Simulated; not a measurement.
# Charge state −2 of Au_Al in Al2O3 (R-3c)

Aim: the structure, spin and electronic states of Au_Al in Al2O3 (R-3c) with charge −2. The model is a cell of 80 host atoms with 1 Al taken out and 1 Au put in.

Main program and level: unnamed code; plane-wave PAW DFT, PBEsol; relaxation and single points of a defect supercell at fixed charge in a uniform background.

### 1. Starting point

The cell holds 80 atoms: 31 Al, 1 Au and 48 O. Its edges and angles: a = 10.278 Å, b = 10.278 Å, c = 10.278 Å, α = 55.3°, β = 55.3°, γ = 55.3°. It derives from Al2O3 (space group R-3c). Nearest the centre at fractional (0.426, 0.426, 0.426): Au2 at 0.00 Å, O49 at 1.86 Å, O20 at 1.86 Å, O26 at 1.86 Å, O47 at 1.97 Å, O25 at 1.97 Å, O18 at 1.97 Å, Al1 at 2.66 Å. The cell carries charge −2.

Screening for the image-charge correction: ε∞ = (3.29, 3.29, 3.26), ε0 = (9.66, 9.66, 11.75), from a response run on this crystal (DFPT, PBEsol) at that run's own cell.

The cell's shortest repeat is 9.5 Å.

### 2. Geometry, PBEsol

Each atom starts 0.05 Å or so off its site in a random direction: a symmetric start keeps its symmetry, and would miss off-centre moves and Jahn–Teller distortions. Forces are taken at one point at (¼, ¼, ¼). The cell holds 2 electrons more than the neutral one, with a uniform background that keeps it neutral on the whole.

A first try with fixed occupations did not converge (60 cycles in all, 36 s). This run has a Fermi–Dirac width of 0.01 eV.

File qm2.relax_smeared/input.yaml:

```yaml
crystal:
  lattice:
    - [4.77330533, 2.75586912, 8.67524507]
    - [-4.77330533, 2.75586912, 8.67524507]
    - [0.0, -5.51173823, 8.67524507]
  atoms:
    - { symbol: Al, position: [0.3239766, 0.3239766, 0.3239766] }
    - { symbol: Au, position: [0.4260234, 0.4260234, 0.4260234] }
    - { symbol: Al, position: [0.0739766, 0.0739766, 0.0739766] }
    - { symbol: Al, position: [0.1760234, 0.1760234, 0.1760234] }
    - { symbol: O, position: [0.22208415, 0.02791585, 0.375] }
    - { symbol: O, position: [0.47208415, 0.125, 0.27791585] }
    - { symbol: O, position: [0.02791585, 0.375, 0.22208415] }
    - { symbol: O, position: [0.375, 0.22208415, 0.02791585] }
    - { symbol: O, position: [0.125, 0.27791585, 0.47208415] }
    - { symbol: O, position: [0.27791585, 0.47208415, 0.125] }
    - { symbol: Al, position: [0.3239766, 0.3239766, 0.8239766] }
    - { symbol: Al, position: [0.4260234, 0.4260234, 0.9260234] }
    - { symbol: Al, position: [0.0739766, 0.0739766, 0.5739766] }
    - { symbol: Al, position: [0.1760234, 0.1760234, 0.6760234] }
    - { symbol: O, position: [0.22208415, 0.02791585, 0.875] }
    - { symbol: O, position: [0.47208415, 0.125, 0.77791585] }
    - { symbol: O, position: [0.02791585, 0.375, 0.72208415] }
    - { symbol: O, position: [0.375, 0.22208415, 0.52791585] }
    - { symbol: O, position: [0.125, 0.27791585, 0.97208415] }
    - { symbol: O, position: [0.27791585, 0.47208415, 0.625] }
    - { symbol: Al, position: [0.3239766, 0.8239766, 0.3239766] }
    - { symbol: Al, position: [0.4260234, 0.9260234, 0.4260234] }
    - { symbol: Al, position: [0.0739766, 0.5739766, 0.0739766] }
    - { symbol: Al, position: [0.1760234, 0.6760234, 0.1760234] }
    - { symbol: O, position: [0.22208415, 0.52791585, 0.375] }
    - { symbol: O, position: [0.47208415, 0.625, 0.27791585] }
    - { symbol: O, position: [0.02791585, 0.875, 0.22208415] }
    - { symbol: O, position: [0.375, 0.72208415, 0.02791585] }
    - { symbol: O, position: [0.125, 0.77791585, 0.47208415] }
    - { symbol: O, position: [0.27791585, 0.97208415, 0.125] }
    - { symbol: Al, position: [0.3239766, 0.8239766, 0.8239766] }
    - { symbol: Al, position: [0.4260234, 0.9260234, 0.9260234] }
    - { symbol: Al, position: [0.0739766, 0.5739766, 0.5739766] }
    - { symbol: Al, position: [0.1760234, 0.6760234, 0.6760234] }
    - { symbol: O, position: [0.22208415, 0.52791585, 0.875] }
    - { symbol: O, position: [0.47208415, 0.625, 0.77791585] }
    - { symbol: O, position: [0.02791585, 0.875, 0.72208415] }
    - { symbol: O, position: [0.375, 0.72208415, 0.52791585] }
    - { symbol: O, position: [0.125, 0.77791585, 0.97208415] }
    - { symbol: O, position: [0.27791585, 0.97208415, 0.625] }
    - { symbol: Al, position: [0.8239766, 0.3239766, 0.3239766] }
    - { symbol: Al, position: [0.9260234, 0.4260234, 0.4260234] }
    - { symbol: Al, position: [0.5739766, 0.0739766, 0.0739766] }
    - { symbol: Al, position: [0.6760234, 0.1760234, 0.1760234] }
    - { symbol: O, position: [0.72208415, 0.02791585, 0.375] }
    - { symbol: O, position: [0.97208415, 0.125, 0.27791585] }
    - { symbol: O, position: [0.52791585, 0.375, 0.22208415] }
    - { symbol: O, position: [0.875, 0.22208415, 0.02791585] }
    - { symbol: O, position: [0.625, 0.27791585, 0.47208415] }
    - { symbol: O, position: [0.77791585, 0.47208415, 0.125] }
    - { symbol: Al, position: [0.8239766, 0.3239766, 0.8239766] }
    - { symbol: Al, position: [0.9260234, 0.4260234, 0.9260234] }
    - { symbol: Al, position: [0.5739766, 0.0739766, 0.5739766] }
    - { symbol: Al, position: [0.6760234, 0.1760234, 0.6760234] }
    - { symbol: O, position: [0.72208415, 0.02791585, 0.875] }
    - { symbol: O, position: [0.97208415, 0.125, 0.77791585] }
    - { symbol: O, position: [0.52791585, 0.375, 0.72208415] }
    - { symbol: O, position: [0.875, 0.22208415, 0.52791585] }
    - { symbol: O, position: [0.625, 0.27791585, 0.97208415] }
    - { symbol: O, position: [0.77791585, 0.47208415, 0.625] }
    - { symbol: Al, position: [0.8239766, 0.8239766, 0.3239766] }
    - { symbol: Al, position: [0.9260234, 0.9260234, 0.4260234] }
    - { symbol: Al, position: [0.5739766, 0.5739766, 0.0739766] }
    - { symbol: Al, position: [0.6760234, 0.6760234, 0.1760234] }
    - { symbol: O, position: [0.72208415, 0.52791585, 0.375] }
    - { symbol: O, position: [0.97208415, 0.625, 0.27791585] }
    - { symbol: O, position: [0.52791585, 0.875, 0.22208415] }
    - { symbol: O, position: [0.875, 0.72208415, 0.02791585] }
    - { symbol: O, position: [0.625, 0.77791585, 0.47208415] }
    - { symbol: O, position: [0.77791585, 0.97208415, 0.125] }
    - { symbol: Al, position: [0.8239766, 0.8239766, 0.8239766] }
    - { symbol: Al, position: [0.9260234, 0.9260234, 0.9260234] }
    - { symbol: Al, position: [0.5739766, 0.5739766, 0.5739766] }
    - { symbol: Al, position: [0.6760234, 0.6760234, 0.6760234] }
    - { symbol: O, position: [0.72208415, 0.52791585, 0.875] }
    - { symbol: O, position: [0.97208415, 0.625, 0.77791585] }
    - { symbol: O, position: [0.52791585, 0.875, 0.72208415] }
    - { symbol: O, position: [0.875, 0.72208415, 0.52791585] }
    - { symbol: O, position: [0.625, 0.77791585, 0.97208415] }
    - { symbol: O, position: [0.77791585, 0.97208415, 0.625] }
  host:
    repeats: [2, 2, 2]
    atoms:
      - { symbol: Al, position: [0.6479532, 0.6479532, 0.6479532] }
      - { symbol: Al, position: [0.8520468, 0.8520468, 0.8520468] }
      # ... 8 more atoms of the perfect host
total_charge: -2
basis:
  ecutwfc: 420
  xc_grid: 2
hamiltonian:
  xc: pbesol
  pseudopotentials: { kind: paw, paw: { folder: soft_1 }, xc_functional: pbe }
kpoints:
  mp_grid: { grid: [1, 1, 1], shift: [0.25, 0.25, 0.25] }
scf:
  occupations: { method: fermi_dirac, width: 0.01 }
  max_iter: 60
output:
  forces: true
  charged_corrections:
    epsilon: [3.29, 3.29, 3.26]
    static_epsilon: [9.66, 9.66, 11.75]
    defect_position: [0.426023, 0.426023, 0.426023]
relax:
  f_tol: 0.02
  max_steps: 80
  random_displacement: { amplitude: 0.05, seed: 2350 }
checkpoint:
  write: "../qm2.relax_smeared.run"
  compress: false
  write_wavefunctions: true
  write_every: 100000
```

Started as:

```
> dft run input.yaml --threads 4 --pin off --max-ram 7536MiB --backend cpu --events-out ev --progress --plain --runs-dir out
```

Numbers of over 12 decimals in the logs are rounded to 6 here.

The program printed:

```text
[... repeated set-up lines and file paths are left out, and long positions are rounded to six places ...]
Engine: dft, aarch64-unknown-linux-gnu
Pseudopotentials: kind: paw
Pseudopotential: Al, paw, valence charge 3, recommended cutoff 420 eV (normal), soft_1/Al.paw
Pseudopotential: Au, paw, valence charge 19, recommended cutoff 420 eV (normal), soft_1/Au.paw
Pseudopotential: O, paw, valence charge 6, recommended cutoff 420 eV (normal), soft_1/O.paw
Functional definition: PBEsol
  exchange = pbesol_x
  correlation = pbesol_c
Crystal: 80 atoms, lattice volume = 684.717 Å³
Basis set: ecut = 420 eV, 13355 PW (Γ), exchange–correlation on 144×144×144 points (8 copies of the dense FFT grid, shifted against one another)
Bands: 281, of which v1, the nominal top of the filled ones, is band 201 counted from 1 (200 counted from 0)
Symmetry: 1 space group operations
k-points: 1
Non-local potential: Al, projectors of the file, l = 0: 2, l = 1: 2, l = 2: 1
Non-local potential: Au, projectors of the file, l = 0: 3, l = 1: 2, l = 2: 2, l = 3: 1
Non-local potential: O, projectors of the file, l = 0: 2, l = 1: 2, l = 2: 1
PAW form: soft (Blöchl's): semilocal exchange-correlation on the pseudo side does not see the compensation charge
PAW frozen core: Al, regenerated for the run's functional, and the local potential with it (the file was generated under x = pbe(κ = 0.804, μ = 0.219515), c = pbe(β = 0.066725))
PAW frozen core: Au, regenerated for the run's functional, and the local potential with it (the file was generated under x = pbe(κ = 0.804, μ = 0.219515), c = pbe(β = 0.066725))
PAW frozen core: O, regenerated for the run's functional, and the local potential with it (the file was generated under x = pbe(κ = 0.804, μ = 0.219515), c = pbe(β = 0.066725))
PAW one-centre angular grid: Al, 110 points (default); XC on 64 Gauss nodes
PAW one-centre angular grid: Au, 590 points (default); XC on 64 Gauss nodes
PAW one-centre angular grid: O, 110 points (default); XC on 64 Gauss nodes
Initial density: superposition of atomic densities (chi_scale 0.1, normalization cell, long waves kept (reshape's long-wave potential 0.16 eV rms))
Initial wavefunctions: pseudopotential atomic-orbital guess
Functional: x = pbesol(κ = 0.804, μ = 0.123457), c = pbesol(β = 0.046)
SCF iter   1: F=—  HF=-56291.929709 eV  |F-HF|=—  |Δ(HF+E_count)|=         —  Δρ=1.08e-1  dr2=8.08e1  ethr=3.10e-3  ⟨swp⟩=6.0  Hψ=1189  notcnv=0  defer=57
preconditioner: auto → Resta (q_TF=auto, 2.497 Å⁻¹)  ε∞=3.5  [insulator: Δε(μ)=0.443 eV  Ē_g=17.929 eV  σ=0.010 eV  W_gap=1.00  n_scr=174 (ndim 8)  ℏωp=28.2 eV  f_vac=0.000  D(μ)=0.00/eV (n_scr^D=0)  ε∞_Penn≈3.5]
SCF iter   2: F=—  HF=-56273.998455 eV  |F-HF|=—  |Δ(HF+E_count)|=    1.79e1  Δρ=4.98e-2  dr2=1.69e1  ethr=3.10e-3  ⟨swp⟩=3.0  Hψ=542  notcnv=0  defer=71
SCF iter   3: F=—  HF=-56271.292445 eV  |F-HF|=—  |Δ(HF+E_count)|=    2.71e0  Δρ=3.28e-2  dr2=4.67e0  ethr=3.10e-3  ⟨swp⟩=2.0  Hψ=533  notcnv=0  defer=71
SCF iter   4: F=—  HF=-56271.185491 eV  |F-HF|=—  |Δ(HF+E_count)|=   1.07e-1  Δρ=2.86e-2  dr2=4.94e0  ethr=1.16e-3  ⟨swp⟩=2.0  Hψ=533  notcnv=0  defer=71
SCF iter   5: F=—  HF=-56271.376946 eV  |F-HF|=—  |Δ(HF+E_count)|=   1.91e-1  Δρ=2.06e-2  dr2=5.94e0  ethr=1.16e-3  ⟨swp⟩=2.0  Hψ=222  notcnv=0  defer=71
SCF iter   6: F=—  HF=-56271.182143 eV  |F-HF|=—  |Δ(HF+E_count)|=   1.95e-1  Δρ=1.76e-2  dr2=5.09e0  ethr=1.16e-3  ⟨swp⟩=1.0  Hψ=324  notcnv=0  defer=71
SCF iter   7: F=—  HF=-56270.997197 eV  |F-HF|=—  |Δ(HF+E_count)|=   1.85e-1  Δρ=1.64e-2  dr2=4.45e0  ethr=1.16e-3  ⟨swp⟩=1.0  Hψ=210  notcnv=0  defer=71
SCF iter   8: F=—  HF=-56270.750224 eV  |F-HF|=—  |Δ(HF+E_count)|=   2.47e-1  Δρ=1.46e-2  dr2=3.46e0  ethr=1.11e-3  ⟨swp⟩=1.0  Hψ=324  notcnv=0  defer=71
SCF iter   9: F=—  HF=-56271.081093 eV  |F-HF|=—  |Δ(HF+E_count)|=   3.31e-1  Δρ=1.75e-2  dr2=4.86e0  ethr=8.60e-4  ⟨swp⟩=2.0  Hψ=224  notcnv=0  defer=71
SCF iter  10: F=—  HF=-56270.858078 eV  |F-HF|=—  |Δ(HF+E_count)|=   2.23e-1  Δρ=1.98e-2  dr2=4.18e0  ethr=8.60e-4  ⟨swp⟩=1.0  Hψ=324  notcnv=0  defer=71
SCF iter  11: F=—  HF=-56270.657509 eV  |F-HF|=—  |Δ(HF+E_count)|=   2.01e-1  Δρ=1.49e-2  dr2=2.49e0  ethr=8.60e-4  ⟨swp⟩=1.0  Hψ=210  notcnv=0  defer=71
SCF iter  12: F=—  HF=-56270.647936 eV  |F-HF|=—  |Δ(HF+E_count)|=   9.57e-3  Δρ=1.32e-2  dr2=1.56e0  ethr=6.19e-4  ⟨swp⟩=1.0  Hψ=324  notcnv=0  defer=71
SCF iter  13: F=—  HF=-56270.643265 eV  |F-HF|=—  |Δ(HF+E_count)|=   4.67e-3  Δρ=1.19e-2  dr2=1.22e0  ethr=3.89e-4  ⟨swp⟩=1.0  Hψ=210  notcnv=0  defer=71
SCF iter  14: F=—  HF=-56270.666372 eV  |F-HF|=—  |Δ(HF+E_count)|=   2.31e-2  Δρ=1.25e-2  dr2=2.48e0  ethr=3.04e-4  ⟨swp⟩=1.0  Hψ=210  notcnv=0  defer=71
SCF iter  15: F=—  HF=-56270.641353 eV  |F-HF|=—  |Δ(HF+E_count)|=   2.50e-2  Δρ=8.70e-3  dr2=1.22e0  ethr=3.04e-4  ⟨swp⟩=1.0  Hψ=210  notcnv=0  defer=71
SCF iter  16: F=—  HF=-56270.659537 eV  |F-HF|=—  |Δ(HF+E_count)|=   1.82e-2  Δρ=1.30e-2  dr2=2.58e0  ethr=3.04e-4  ⟨swp⟩=1.0  Hψ=210  notcnv=0  defer=71
SCF iter  17: F=—  HF=-56270.629164 eV  |F-HF|=—  |Δ(HF+E_count)|=   3.04e-2  Δρ=1.60e-3  dr2=1.15e-2  ethr=3.04e-4  ⟨swp⟩=1.0  Hψ=324  notcnv=0  defer=71
SCF iter  18: F=—  HF=-56270.628657 eV  |F-HF|=—  |Δ(HF+E_count)|=   5.07e-4  Δρ=7.35e-4  dr2=6.27e-3  ethr=2.85e-6  ⟨swp⟩=1.0  Hψ=210  notcnv=0  defer=71
SCF iter  19: F=—  HF=-56270.628998 eV  |F-HF|=—  |Δ(HF+E_count)|=   3.41e-4  Δρ=4.97e-4  dr2=3.00e-3  ethr=1.56e-6  ⟨swp⟩=1.0  Hψ=210  notcnv=0  defer=71
SCF iter  20: F=—  HF=-56270.628931 eV  |F-HF|=—  |Δ(HF+E_count)|=   6.71e-5  Δρ=7.92e-5  dr2=6.43e-5  ethr=7.46e-7  ⟨swp⟩=1.0  Hψ=210  notcnv=0  defer=71
SCF iter  21: F=—  HF=-56270.628931 eV  |F-HF|=—  |Δ(HF+E_count)|=   1.95e-7  Δρ=9.25e-5  dr2=1.19e-4  ethr=1.60e-8  ⟨swp⟩=2.0  Hψ=211  notcnv=0  defer=71
SCF iter  22: F=—  HF=-56270.628931 eV  |F-HF|=—  |Δ(HF+E_count)|=   8.44e-7  Δρ=6.06e-5  dr2=2.40e-5  ethr=1.60e-8  ⟨swp⟩=2.0  Hψ=211  notcnv=0  defer=71
SCF iter  23: F=-56270.628927 eV  HF=-56270.628930 eV  |F-HF|=2.90e-6  |Δ(HF+E_count)|=   6.54e-7  Δρ=1.71e-5  dr2=3.11e-6  ethr=2.49e-9  ⟨swp⟩=2.0  Hψ=692  notcnv=0
SCF 1 converged in 23 iterations: F = -56270.628927 eV  dr2 = 3.11e-6
  greatest PAW one-centre occupation: 1.000 electrons in one spin orbital (limit 2), on the Au atom at site 1 (counted from 0), in its partial waves of l = 1
relax step   1: F+E_penalty+E_count = -56270.62892697 eV  Δ(F+E_penalty+E_count) = +0.000e0 eV  max|allowed force component| = 1.141e1 eV/Å  Δτ_max = 0.0000 Å  (23 SCF iters, dr2 threshold 1.00e-5 eV, accepted)
[... the SCF cycles and remarks between the steps are left out from here to the last step ...]
relax step   2: F+E_penalty+E_count = -56278.28578032 eV  Δ(F+E_penalty+E_count) = -7.657e0 eV  max|allowed force component| = 5.255e0 eV/Å  Δτ_max = 0.1958 Å  (15 SCF iters, dr2 threshold 1.00e-4 eV, accepted)
relax step   3: F+E_penalty+E_count = -56282.72428728 eV  Δ(F+E_penalty+E_count) = -4.439e0 eV  max|allowed force component| = 1.936e0 eV/Å  Δτ_max = 0.1962 Å  (6 SCF iters, dr2 threshold 1.00e-4 eV, accepted)
relax step   4: F+E_penalty+E_count = -56283.34938625 eV  Δ(F+E_penalty+E_count) = -6.251e-1 eV  max|allowed force component| = 1.224e0 eV/Å  Δτ_max = 0.2000 Å  (5 SCF iters, dr2 threshold 1.00e-4 eV, accepted)
relax step   5: F+E_penalty+E_count = -56283.74339239 eV  Δ(F+E_penalty+E_count) = -3.940e-1 eV  max|allowed force component| = 4.720e-1 eV/Å  Δτ_max = 0.1926 Å  (5 SCF iters, dr2 threshold 1.00e-4 eV, accepted)
relax step   6: F+E_penalty+E_count = -56283.81777918 eV  Δ(F+E_penalty+E_count) = -7.439e-2 eV  max|allowed force component| = 8.612e-2 eV/Å  Δτ_max = 0.1182 Å  (5 SCF iters, dr2 threshold 3.31e-5 eV, accepted)
relax step   7: F+E_penalty+E_count = -56283.82287664 eV  Δ(F+E_penalty+E_count) = -5.097e-3 eV  max|allowed force component| = 1.498e-2 eV/Å  Δτ_max = 0.0100 Å  (5 SCF iters, dr2 threshold 4.64e-7 eV, accepted)
iter 1 solved again at ethr=7.53e-11 eV; its pass at ethr=3.10e-3 eV (dr2=3.03e-7 eV) is discarded
SCF iter   1: F=—  HF=-56283.822864 eV  |F-HF|=—  |Δ(HF+E_count)|=         —  Δρ=7.52e-6  dr2=3.00e-7  ethr=7.53e-11  ⟨swp⟩=1.0  Hψ=783  notcnv=0  defer=76
SCF iter   2: F=-56283.822877 eV  HF=-56283.822877 eV  |F-HF|=8.00e-9  |Δ(HF+E_count)|=   1.28e-5  Δρ=2.81e-6  dr2=5.42e-8  ethr=2.49e-11  ⟨swp⟩=2.0  Hψ=879  notcnv=0
SCF 8 converged in 2 iterations: F = -56283.822877 eV  dr2 = 5.42e-8
relax step   8: F+E_penalty+E_count = -56283.82287676 eV  Δ(F+E_penalty+E_count) = -1.186e-7 eV  max|allowed force component| = 1.494e-2 eV/Å  Δτ_max = 0.0000 Å  (2 SCF iters, accepted)
NSCF: frozen V_eff on 1 k-points
the band table was solved once a step of the walk had ended and its energy, with any forces and stress, was formed, with the checks that follow a solve (1291 applications of the Hamiltonian). They found nothing against the state; [...]
SCF converged after 2 iterations
Free energy (F): -56283.822877 eV
Harris-Foulkes:  -56283.822877 eV  (|F-HF|=8.00e-9)
Internal energy: -56283.822877 eV  (E = F + TS)
E sigma→0 (E₀):  -56283.822877 eV
Fermi energy:    12.121543 eV
--- Per-component energies (eV) ---
  E_band       = 215.288608
  E_kinetic    = 9701.518452
  E_local      = -18659.924637  (includes V_loc(G=0)·N_el)
  E_nonlocal   = 2935.030421
  E_hartree    = 7273.719854
  E_xc         = -4879.402857
  E_vxc        = -5675.376934  (∫ρ·V_xc dr)
  E_paw        = -31323.282534  (= ΣΔE_a)
  E_vpaw       = -2633.437852  (= ΣTr[D̂ρ^β])
  E_aug_tail   = 0.039897  (compensation charges beyond the density's cutoff)
  E_ewald      = -21334.118131
  E_core_change = 2.596658  (= ΣΔE_core)
  E_smearing   = -0.000000  (= −TS)
  E_closure    = -0.000000  (closes the sum)
  E_deformation_potential = -37.642272  (in the stress; not in F)
  Σ components = -56283.822877   (vs F -56283.822877, Δ=0.00e0)
--- Forces (eV/Å), atoms counted from 1 ---
  atom   1  Al    -0.00065730    -0.00332461     0.00152385
  atom   2  Au    -0.00058399    -0.00135181    -0.01205907
  [... 15 atoms left out ...]
  atom  18  O      0.00337848     0.01232404     0.01225642
  [... 1 atom left out ...]
  atom  20  O      0.00509073     0.01218174     0.00418227
  [... 4 atoms left out ...]
  atom  25  O      0.00940112    -0.00976754     0.01327214
  atom  26  O      0.00781264    -0.00936644     0.00351618
  [... 20 atoms left out ...]
  atom  47  O     -0.01245889    -0.00382050     0.01494163
  [... 1 atom left out ...]
  atom  49  O     -0.01311002     0.00098339     0.00426911
  [... 3 atoms left out ...]
  atom  53  Al    -0.00680078    -0.00459039    -0.00226484
  [... 9 atoms left out ...]
  atom  63  Al     0.00756178    -0.00101141    -0.00141670
  [... 17 atoms left out ...]
  max |Σ_I F_I| component: 3.78e-5 eV/Å
--- Charged-cell corrections in eV (Makov–Payne, q = -2.000 e, ε = [9.660, 9.660, 11.750]) ---
  F (periodic)     = -56283.822877  (uncorrected; the corrections below are reported, never added to it)
  E_corr1          = +0.915199  (monopole, q²α_M/2ε̄L, of the cell on which ε is isotropic)
  F Makov-Payne    = -56282.907678  (F + E_corr1; no measured alignment; for a localised charge, not one spread in a band: unchecked)
  no potential alignment in this run, which stands beside a crystal: run the host's input off dft write-host-input, and read the two finished runs by dft place-levels (neither reads a slab, a wire or a sheet, whose cell leaves a vacuum)
--- Band table (eV) ---
  k-point 0: bands = ["-93.0505", "-44.5386", "-44.5382", "-44.4382", [... 273 left out ...] "20.9405", "20.9608", "20.9681", "21.0013"]
--- Relaxed structure (8 steps of the walk, 8 accepted, 0 SCFs on fresh bases) ---
  F+E_penalty+E_count = -56283.82287676 eV   max|allowed force component| = 1.494e-2 eV/Å
  atoms:
    - { symbol: Al, position: [0.330975, 0.330994, 0.330270] }
    - { symbol: Au, position: [0.453116, 0.453096, 0.452373] }
    [... 15 atoms left out ...]
    - { symbol: O, position: [0.373737, 0.202875, 0.531741] }
    [... 1 atom left out ...]
    - { symbol: O, position: [0.235848, 0.473195, 0.666406] }
    [... 4 atoms left out ...]
    - { symbol: O, position: [0.202856, 0.532444, 0.373057] }
    - { symbol: O, position: [0.473162, 0.667136, 0.235163] }
    [... 20 atoms left out ...]
    - { symbol: O, position: [0.532413, 0.373758, 0.202145] }
    [... 1 atom left out ...]
    - { symbol: O, position: [0.667092, 0.235830, 0.472535] }
    [... 3 atoms left out ...]
    - { symbol: Al, position: [0.569551, 0.078859, 0.569336] }
    [... 9 atoms left out ...]
    - { symbol: Al, position: [0.569980, 0.569568, 0.078195] }
    [... 17 atoms left out ...]
```

The job ended after 91 s (4 threads of Arm Neoverse V1, shared host; peak memory 1.4 GiB).

Step by step:

| step | energy less that of the first step (eV) | largest force component (eV/Å) |
| --- | --- | --- |
| 1 | 0.0000 | 11.4086 |
| 2 | -7.6569 | 5.2546 |
| 3 | -12.0954 | 1.9357 |
| 4 | -12.7205 | 1.2245 |
| 5 | -13.1145 | 0.4720 |
| 6 | -13.1889 | 0.0861 |
| 7 | -13.1940 | 0.0150 |
| 8 | -13.1940 | 0.0149 |

The atoms that moved most (Å, from the sites as typed, ahead of the random displacement, the mean shift of all atoms taken out):

| atom | dx | dy | dz | length |
| --- | --- | --- | --- | --- |
| Au2 | 0.000 | 0.000 | 0.703 | 0.703 |
| O49 | 0.402 | -0.006 | 0.008 | 0.402 |
| O26 | -0.196 | 0.351 | 0.008 | 0.402 |
| O20 | -0.206 | -0.345 | 0.008 | 0.402 |
| O47 | 0.028 | 0.115 | -0.140 | 0.184 |
| O18 | 0.086 | -0.081 | -0.140 | 0.183 |
| O25 | -0.113 | -0.034 | -0.140 | 0.183 |
| Al1 | 0.000 | 0.000 | 0.181 | 0.181 |

The largest force component ends at 0.0149 eV/Å, within the tolerance of 0.02 eV/Å. The energy fell by 13.19 eV, counted from the randomly displaced start.

Neighbours of Au2 at the end:

| atom | distance (Å) |
| --- | --- |
| O26 | 2.067 |
| O49 | 2.067 |
| O20 | 2.067 |
| O18 | 2.681 |
| O25 | 2.681 |
| O47 | 2.681 |
| O65 | 2.848 |
| O38 | 2.848 |
| O57 | 2.848 |

[end of part 1 of 2]

[Logs are printed without paths, hosts, clocks, repeated set-up lines and the standing remarks that a program may print on its own settings, such as how far it seeks lower states.]

[Hosts, paths, dates, database ids (printed as entryN), source tags and the programs' standing remarks are cut or masked in the printed files.]

[A defect's name tells the site on which it was built; relaxed atoms can leave that site.]

[For some hosts the program warned that the k-mesh of the response run may be too coarse for force constants and the static dielectric constant; such warnings are not shown here.]
